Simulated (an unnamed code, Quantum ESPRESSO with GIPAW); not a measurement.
# Solid-state NMR of MgO by GIPAW

Aim: the magnetic shielding tensor of every site in MgO and the field gradients at its nuclei.

Program: Quantum ESPRESSO with GIPAW 8.0dev (patched build). Level of theory: DFT, PBE, plane-wave PAW (pslibrary 1.0.0 recipes), scalar-relativistic, GIPAW; a patched development version of the program. Results are calculated unless marked as measured.

### Step 1. The starting structure

It takes space group P6_3mc (No. 186, hexagonal). Conventional cell: a = 3.315 Å, b = 3.315 Å, c = 5.118 Å, α = 90.00°, β = 90.00°, γ = 120.00°. Nearest to Mg lie 4 O at 1.99 to 2.01 Å. Nearest to O lie 4 Mg at 1.99 to 2.01 Å. Farther neighbours and most contacts between anions are not listed.

The cell is a computed entry of the Materials Project; it need not be the form that is stable at ambient conditions.

This structure had its atoms and cell relaxed beforehand (DFT, PBE, plane-wave PAW, default files (PAW set soft_2), scalar-relativistic, the unnamed code), starting from the database entry, since shieldings follow bond lengths closely.

### Step 2. The SCF step

First the ground state. The response equations take the occupied wavefunctions as exact, so conv_thr is set much tighter than for an energy. No empty states are asked for: the response is solved without them. The mesh has a spacing of 0.37 Å⁻¹ at most. The PAW files were made with ld1.x from the pslibrary 1.0.0 recipes, with GIPAW reconstruction switched on.

scf.in

```
&control
  calculation = 'scf'
  prefix = 'x'
  outdir = './tmp/'
  pseudo_dir = './'
/
&system
  ibrav = 0
  nat = 4
  ntyp = 2
  ecutwfc = 65
  ecutrho = 390
  nbnd = 16
/
&electrons
  conv_thr = 1.0d-10
  mixing_beta = 0.7
  electron_maxstep = 100
/
ATOMIC_SPECIES
  Mg 24.305 Mg.pbe-spnl-kjpaw_psl.1.0.0-gipaw.UPF
  O 15.999 O.pbe-n-kjpaw_psl.1.0.0-gipaw.UPF
CELL_PARAMETERS angstrom
  3.31508722 0.00000000 0.00000000
  -1.65754361 2.87094975 -0.00000000
  0.00000000 0.00000000 5.11818686
ATOMIC_POSITIONS crystal
  Mg 0.66666667 0.33333333 0.50619735
  Mg 0.33333333 0.66666667 0.00619735
  O 0.66666667 0.33333333 0.89840265
  O 0.33333333 0.66666667 0.39840265
K_POINTS automatic
  6 6 4 0 0 0
```

Started as:

```console
$ mpirun -np 2 pw.x -nk 2 -in scf.in > scf.out
```

The program printed:

```text
using ibrav=0 with symmetry is DISCOURAGED, use correct ibrav instead

     bravais-lattice index     =            0
     lattice parameter (alat)  =       6.2646  a.u.
     unit-cell volume          =     328.7254 (a.u.)^3
     number of atoms/cell      =            4
     number of atomic types    =            2
     number of electrons       =        32.00
     number of Kohn-Sham states=           16
     kinetic-energy cutoff     =      65.0000  Ry
     charge density cutoff     =     390.0000  Ry
     scf convergence threshold =      1.0E-10
     mixing beta               =       0.7000
     number of iterations used =            8  plain     mixing
     Exchange-correlation= SLA-PW-PBX-PBC
                           (   1   4   3   4   0   0   0)
[...]
Mg               10.00    24.30500     Mg( 1.00)
     O                 6.00    15.99900     O ( 1.00)

     12 Sym. Ops. (no inversion) found ( 6 have fractional translation)
[...]
number of k points=    21
[...]
Dense  grid:    42805 G-vectors     FFT dimensions: (  40,  40,  64)

     Smooth grid:    23191 G-vectors     FFT dimensions: (  36,  36,  50)

     Check: negative core charge=   -0.000021

     Initial potential from superposition of free atoms

     starting charge      31.9982, renormalised to      32.0000
     Starting wfcs are   18 randomized atomic wfcs

     Self-consistent Calculation

     iteration #  1     ecut=    65.00 Ry     beta= 0.70
     Davidson diagonalization with overlap
     ethr =  1.00E-02,  avg # of iterations =  1.0

     total energy              =    -365.66125033 Ry
     estimated scf accuracy    <       1.52916065 Ry

     iteration #  2     ecut=    65.00 Ry     beta= 0.70
     Davidson diagonalization with overlap
     ethr =  4.78E-03,  avg # of iterations =  4.5

     total energy              =    -366.25742244 Ry
     estimated scf accuracy    <       2.23042885 Ry

     iteration #  3     ecut=    65.00 Ry     beta= 0.70
     Davidson diagonalization with overlap
     ethr =  4.78E-03,  avg # of iterations =  2.0

     total energy              =    -366.12231904 Ry
     estimated scf accuracy    <       0.44173098 Ry

[...]
total energy              =    -366.60762910 Ry
[...]
iteration # 30     ecut=    65.00 Ry     beta= 0.70
     Davidson diagonalization with overlap
     ethr =  2.14E-12,  avg # of iterations =  2.3

     total energy              =    -366.60762910 Ry
     estimated scf accuracy    <          1.4E-10 Ry

     iteration # 31     ecut=    65.00 Ry     beta= 0.70
     Davidson diagonalization with overlap
     ethr =  4.38E-13,  avg # of iterations =  5.3

     End of self-consistent calculation
     [one-electron energies left out]

!    total energy              =    -366.60762910 Ry
     total all-electron energy =     -1102.841947 Ry
     estimated scf accuracy    <          6.4E-11 Ry

     The total energy is the sum of the following terms:
     one-electron contribution =    -217.93736271 Ry
     hartree contribution      =     116.18082317 Ry
     xc contribution           =     -50.47731885 Ry
     ewald contribution        =    -165.29719483 Ry
     one-center paw contrib.   =     -49.07657587 Ry

     convergence has been achieved in  31 iterations
[...]
JOB DONE.
```

It converged in 31 cycles to an estimated accuracy of 6e-11 Ry, on 21 irreducible k-points.

### Step 3. Magnetic response

The job finds the current that a weak uniform field induces (applied as a long wave, q_gipaw) and the field that this current makes at each nucleus. On atoms with p or d valence electrons much of the paramagnetic part arises close to the nucleus, where the PAW partial waves rebuild the true states. pawproj makes the reconstruction use the PAW data sets' own projectors.

nmr.in

```
&inputgipaw
  job = 'nmr'
  prefix = 'x'
  tmp_dir = './tmp/'
  restart_mode = 'from_scratch'
  verbosity = 'low'
  q_gipaw = 0.01
  spline_ps = .true.
  conv_threshold = 1.0d-14
  use_nmr_macroscopic_shape = .false.
  pawproj(1) = .true.
  pawproj(2) = .true.
/
```

Started as:

```console
$ mpirun -np 2 gipaw.x -in nmr.in > nmr.out
```

The program printed:

```text
[banner, memory and clock lines left out]
[a note of our patched build left out]

     Parallelizing q-star over 1 images

     IMPORTANT: XC functional enforced from input :
     Exchange-correlation= PBE
                           (   1   4   3   4   0   0   0)
     Any further DFT definition will be discarded
     Please, verify this is what you really want

     Check: negative core charge=   -0.000021
[...]
WARNING: some symmetry operations do not permute x, y and z, so the susceptibility and the shape term are
     wrong: all shieldings move alike (in wurtzite BN nosym gave 13 and 6 ppm more at 3 and 6 points an axis).
     Run pw.x with nosym, and raise the mesh until the susceptibility stays

     alpha_pv=    143.7595 eV

     spline_ps is .false., expect some extrapolation errors

     q-space interpolation up to    78.00 Rydberg

     GIPAW job: nmr
     NMR macroscopic correction: no
[...]
Computing the magnetic susceptibility     isolve=0    ethr=  0.1000E-13
     Starting from scratch
     k-point #    1 of    21      pool #  1
[...]
cdiaghg: 6 of 63 basis vectors are nearly dependent and left out; further cases are not reported
     cdiaghg: 6 of 63 basis vectors are nearly dependent and left out; further cases are not reported
[...]
End of magnetic susceptibility calculation

     f-sum rule (1st term):
           -23.6702          0.0000          0.0000
             0.0000        -23.6702         -0.0000
             0.0000         -0.0000        -23.6718

     f-sum rule (2nd term):
            -0.6130          0.0000          0.0000
             0.0000         -0.6130          0.0000
             0.0000          0.0000         -0.6098

     f-sum rule (should be   -24.2785):
           -24.2832          0.0000          0.0000
             0.0000        -24.2832         -0.0000
             0.0000         -0.0000        -24.2815

[... susceptibilities left out ...]
     Contributions to the NMR chemical shifts: -------------------------------

     Macroscopic shape contribution in ppm:                    0.00
             0.0000          0.0000          0.0000
             0.0000          0.0000          0.0000
             0.0000          0.0000          0.0000

     Core contribution in ppm:

     Atom  1  Mg  pos: (  0.500000  0.288675  0.781522)  core sigma:         412.82
     Atom  2  Mg  pos: ( -0.000000  0.577350  0.009568)  core sigma:         412.82
     Atom  3  O   pos: (  0.500000  0.288675  1.387050)  core sigma:         271.07
     Atom  4  O   pos: ( -0.000000  0.577350  0.615097)  core sigma:         271.07

     Bare contribution in ppm:

     Atom  1  Mg  pos: (  0.500000  0.288675  0.781522)  bare sigma:          92.36
[...]
Atom  2  Mg  pos: ( -0.000000  0.577350  0.009568)  bare sigma:          92.36
[...]
Atom  3  O   pos: (  0.500000  0.288675  1.387050)  bare sigma:          55.88
[...]
Atom  4  O   pos: ( -0.000000  0.577350  0.615097)  bare sigma:          55.88
[...]
Diamagnetic contribution in ppm:

     Atom  1  Mg  pos: (  0.500000  0.288675  0.781522)  dia sigma:         168.57
[...]
Atom  2  Mg  pos: ( -0.000000  0.577350  0.009568)  dia sigma:         168.57
[...]
Atom  3  O   pos: (  0.500000  0.288675  1.387050)  dia sigma:          17.55
[...]
Atom  4  O   pos: ( -0.000000  0.577350  0.615097)  dia sigma:          17.55
[...]
Paramagnetic contribution in ppm:

     Atom  1  Mg  pos: (  0.500000  0.288675  0.781522)  para sigma:         195.38
[...]
Atom  2  Mg  pos: ( -0.000000  0.577350  0.009568)  para sigma:         195.38
[...]
Atom  3  O   pos: (  0.500000  0.288675  1.387050)  para sigma:          75.82
[...]
Atom  4  O   pos: ( -0.000000  0.577350  0.615097)  para sigma:          75.82
[...]
Paramagnetic US occ-occ contribution in ppm:

     Atom  1  Mg  pos: (  0.500000  0.288675  0.781522)  para_oo sigma:          -1.33
[...]
Atom  2  Mg  pos: ( -0.000000  0.577350  0.009568)  para_oo sigma:          -1.33
[...]
Atom  3  O   pos: (  0.500000  0.288675  1.387050)  para_oo sigma:          -2.86
[...]
Atom  4  O   pos: ( -0.000000  0.577350  0.615097)  para_oo sigma:          -2.86
[...]
Paramagnetic US L_R Q_R contribution in ppm:

     Atom  1  Mg  pos: (  0.500000  0.288675  0.781522)  para_lq sigma:        -361.85
[...]
Atom  2  Mg  pos: ( -0.000000  0.577350  0.009568)  para_lq sigma:        -361.85
[...]
Atom  3  O   pos: (  0.500000  0.288675  1.387050)  para_lq sigma:        -215.84
[...]
Atom  4  O   pos: ( -0.000000  0.577350  0.615097)  para_lq sigma:        -215.84
[...]
Total NMR chemical shifts in ppm: ---------------------------------------
     (adopting the Simpson convention for anisotropy and asymmetry)-----------

     Atom  1  Mg  pos: (  0.500000  0.288675  0.781522)  Total sigma:         505.94
           511.0985          0.0000         -0.0000
             0.0000        511.0985          0.0000
            -0.0000          0.0000        495.6221

     Mg      1    anisotropy:    -15.48    eta:    0.0000
[...]
Atom  2  Mg  pos: ( -0.000000  0.577350  0.009568)  Total sigma:         505.94
[... its tensor is left out ...]
     Atom  3  O   pos: (  0.500000  0.288675  1.387050)  Total sigma:         201.63
           200.7763          0.0000         -0.0000
             0.0000        200.7763          0.0000
             0.0000         -0.0000        203.3277

     O       3    anisotropy:      2.55    eta:    0.0000
[...]
Atom  4  O   pos: ( -0.000000  0.577350  0.615097)  Total sigma:         201.63
[... its tensor is left out ...]
```

The f-sum rule is met to 0.0047 of 24.3 (0.02 %). Converged shieldings require that this miss be small, but a small miss does not prove them. gipaw.x warns that with these symmetry operations the susceptibility and the shape term are unreliable; the other terms are not touched.

From the symmetric part of each tensor, with principal values σ11 ≤ σ22 ≤ σ33: σ_iso is their mean, the span is σ33 − σ11 and the skew 3(σ_iso − σ22)/span. (gipaw.x prints an anisotropy in another convention.)

| site | atom no. | atoms in cell | σ_iso (ppm) | span (ppm) | skew |
| --- | --- | --- | --- | --- | --- |
| Mg | 1 | 2 | 505.9 | 15.5 | -1.00 |
| O | 3 | 2 | 201.6 | 2.6 | 1.00 |

The macroscopic shape term is switched off. For a spherical sample the valence susceptibility of this run would add about 9 ppm to every site, a rough estimate, since the susceptibility converges slowly and lacks part of the PAW terms, above all in hexagonal and trigonal cells. Differences within the crystal don't depend on it, but shieldings of different compounds can't be compared to better than a few ppm without it.

An axis of order three or more runs through Mg and O, so two principal values coincide and the skew is ±1. In this run the largest span is that of Mg (site symmetry 3m), with principal values 495.6, 511.1 and 511.1 ppm.

How the isotropic values are made up (ppm). The core part is that of the free atom's core; bare is the current of the smooth valence states; the last two are what the PAW spheres add to the diamagnetic and the paramagnetic current:

| site | core | bare | reconstruction, dia | reconstruction, para |
| --- | --- | --- | --- | --- |
| Mg | 412.8 | 92.4 | 168.6 | -167.8 |
| O | 271.1 | 55.9 | 17.5 | -142.9 |

### Step 4. Field gradients

17O and 25Mg have a quadrupole moment, which couples to the field gradient and broadens the lines. The gradient is a property of the ground-state density and needs no response; it is taken from a second code that counts the whole PAW charge. C_Q = eQV_zz/h, with Q = -0.02558 barn for 17O, 0.1994 barn for 25Mg.

This step: DFT, PBE, plane-wave PAW, default files (PAW set soft_2), scalar-relativistic, field gradients (unnamed code), on the same atoms.

input.yaml

```yaml
crystal:
  lattice:
    - [3.3150872206, 0.0, 0.0]
    - [-1.6575436103, 2.8709497488, 0.0]
    - [0.0, 0.0, 5.118186864]
  atoms:
    - { symbol: Mg, position: [0.6666666667, 0.3333333333, 0.5061973451] }
    - { symbol: Mg, position: [0.3333333333, 0.6666666667, 0.0061973451] }
    - { symbol: O, position: [0.6666666667, 0.3333333333, 0.8984026549] }
    - { symbol: O, position: [0.3333333333, 0.6666666667, 0.3984026549] }
kpoints:
  mp_grid: { grid: [6, 6, 4] }
scf:
  occupations: { method: fixed }
hamiltonian:
  xc: pbe
output:
  forces: false
  stress: false
  efg: { quadrupole_moments_barn: { Mg: 0.1994, O: -0.02558 } }
  write_density: true
  write_potential: true
  elf: true
  volumetric_format: npy
```

Started as:

```console
$ dft run input.yaml --threads 2 --pin off --max-ram 4096MiB --backend cpu --events-out ev --progress --plain --runs-dir out
```

The program printed:

```text
[... set-up, SCF cycles and energies left out ...]
--- PAW observables at the nuclei: V_zz in 10²¹ V/m², potentials from the cell's mean, atoms counted from 1 ---
  atom   1  Mg V_zz =    +0.542753   η = 0.0000   by run symmetry: allowed   C_q = +2.6169 MHz
  atom   2  Mg V_zz =    +0.542753   η = 0.0000   by run symmetry: allowed   C_q = +2.6169 MHz
  atom   3  O  V_zz =    -0.138274   η = 0.0000   by run symmetry: allowed   C_q = +0.0855 MHz
  atom   4  O  V_zz =    -0.138274   η = 0.0000   by run symmetry: allowed   C_q = +0.0855 MHz
--- Band table (eV; the first three rows and the last of 21) ---
  k-point 0: bands = ["-67.1864", "-67.1830", "-33.9797", "-33.9386", "-33.9331", "-33.9331", "-33.9262", "-33.9262", "-11.3828", "-10.6466", "1.5715", "4.0883", "4.0883", "4.3787", "4.3787", "4.6886", "8.0989", "13.0596", "14.7250", "18.8684"]
  k-point 1: bands = ["-67.1859", "-67.1835", "-33.9738", "-33.9447", "-33.9321", "-33.9321", "-33.9272", "-33.9272", "-11.2806", "-10.7606", "1.8891", "3.9524", "4.1297", "4.1297", "4.3345", "4.3345", "8.9575", "12.1063", "15.7386", "18.9250"]
  k-point 2: bands = ["-67.1847", "-67.1847", "-33.9593", "-33.9593", "-33.9297", "-33.9297", "-33.9297", "-33.9297", "-11.0265", "-11.0265", "2.7660", "2.7660", "4.2301", "4.2301", "4.2301", "4.2301", "10.5372", "10.5372", "17.5914", "17.5914"]
  k-point 20: bands = ["-67.1831", "-67.1831", "-33.9672", "-33.9672", "-33.9435", "-33.9435", "-33.9392", "-33.9392", "-10.5850", "-10.5850", "2.2469", "2.2469", "2.7372", "2.7372", "4.3452", "4.3452", "13.1391", "13.1391", "14.4922", "14.4922"]

[the lines on potentials at the nuclei are left out]
```

It took 2.2 s on 2 threads; peak memory 0.29 GiB; 3.8 s of CPU time.

gipaw.x (job efg) gives them too; on PAW files it lacks the augmentation charge of neighbouring atoms. V_zz in 10²¹ V/m²:

| site | unnamed code | gipaw.x | η_Q, first | η_Q, second |
| --- | --- | --- | --- | --- |
| Mg | 0.543 | 0.568 | 0.00 | 0.00 |
| O | -0.138 | -0.220 | 0.00 | 0.00 |

Among gradients over 0.05 the ratio is farthest from one on O, by 59 %; the first column is used below.

Among nuclei of half-integer spin the second-order effect is largest for 25Mg on Mg (spin 5/2, C_Q 2.62 MHz): at 9.4 T it moves the centre of gravity of the MAS line by -68 ppm from δ_iso, and by a quarter of that at twice the field, by δ_Q = −(3/40)(C_Q/ν0)²(1 + η²/3)[I(I+1) − 3/4]/[I²(2I−1)²] × 10⁶ ppm with ν0 = 24.5 MHz.

### Step 5. NMR parameters by site

Covalently bonded atoms count as neighbours within 1.18 times the sum of their radii. Otherwise a cation's neighbours lie within 1.2 times its shortest bond (1.3 for large cations, each anion's radius taken off where they differ), and an anion's are the cations that count it.

| site | atom no. | atoms in cell | surroundings | bonds (Å) | σ_iso (ppm) | C_Q (MHz) | η_Q |
| --- | --- | --- | --- | --- | --- | --- | --- |
| Mg | 1 | 2 | MgO4 | 1.99 to 2.01 | 505.9 | 2.62 | 0.00 |
| O | 3 | 2 | bound to Mg4 | 1.99 to 2.01 | 201.6 | 0.09 | 0.00 |

Simulated spectrum: 25Mg static powder, 9.4 T (24.5 MHz), central transition to second order, lines broadened by 6.9 ppm; the axis counts ppm from the isotropic position of Mg, as −Δσ; rigid lattice, with dipolar and J couplings and satellite transitions left out.

offset (ppm), intensity and a bar:
```
      165       0.00 
      151       0.00 
      138       0.01 
      125       0.42 #############
      120       0.71 #####################
      112       0.41 ############
       99       0.27 ########
       86       0.22 #######
       73       0.19 ######
       60       0.17 #####
       46       0.16 #####
       34       0.15 #####
       21       0.15 ####
        7       0.17 #####
       -6       0.18 #####
      -18       0.18 #####
      -32       0.18 #####
      -45       0.18 #####
      -57       0.18 #####
      -71       0.18 #####
      -84       0.19 ######
      -96       0.19 ######
     -110       0.20 ######
     -123       0.21 ######
     -137       0.22 ######
     -149       0.23 #######
     -162       0.25 #######
     -176       0.28 ########
     -188       0.32 #########
     -201       0.39 ############
     -215       0.61 ##################
     -222       1.00 ##############################
     -227       0.43 #############
     -240       0.01 
     -254       0.00 
     -266       0.00
```

Most prominent maxima (ppm: height): 120: 0.71, -222: 1.00.

### Step 6. Other settings and structures

Each row names what was changed: the structure as given shows what the relaxation did; another functional shows how far the paramagnetic term hangs on the exchange-correlation form; another file of one element tests how much hangs on the way the file is built.

Changes of σ_iso (ppm) against the run above (PBE, cutoffs 65 and 390 Ry, mesh 6×6×4).

| run | f-sum miss | Mg | O |
| --- | --- | --- | --- |
| structure as given | 0.0039 | -2.6 | -0.7 |
| LDA | 0.0053 | -14.3 | -18.9 |
| revPBE | 0.0042 | +5.7 | +8.8 |
| BLYP | 0.0038 | -1.9 | +9.2 |
| file O.pbe-nl-kjpaw | 0.0043 | +0.0 | -0.0 |

The largest move is -18.9 ppm, on O, from LDA.

### Step 7. Results

```json
{
  "17O shielding without shape term": "201.6 ppm",
  "17O size of C_Q": "0.09 MHz",
  "25Mg shielding without shape term": "505.9 ppm",
  "25Mg size of C_Q": "2.62 MHz"
}
```

What this shows: 17O has one site (bound to Mg4), with isotropic shielding 201.6 ppm (shape term left out) and C_Q 0.09 MHz. A shift needs a reference, δ = σ_ref − σ, fixed on measured compounds; for 17O of this kind at this level too few were at hand, or they scattered too widely about a line, so none is given. A finer mesh and a higher cutoff were not carried through on these files. The largest change with the functional is 18.9 ppm in absolute shielding; part of that drops out once each functional has its own reference line. This build of gipaw.x prints that it is not audited and that its numbers are no references by themselves. It also reports spline_ps as false although the input sets it; why was not traced.

[Banner, clock, file and message-heading lines were taken out of the pw.x and gipaw.x logs.]

[Logs are printed without paths, hosts, clocks, repeated set-up lines and the standing remarks that a program may print on its own settings, such as how far it seeks lower states.]

[Hosts, paths, dates, database ids (printed as entryN), source tags and the programs' standing remarks are cut or masked in the printed files.]

[Where no reference line passes its bar on scatter, no shift is given, so a measured shift of this compound may stand uncompared.]
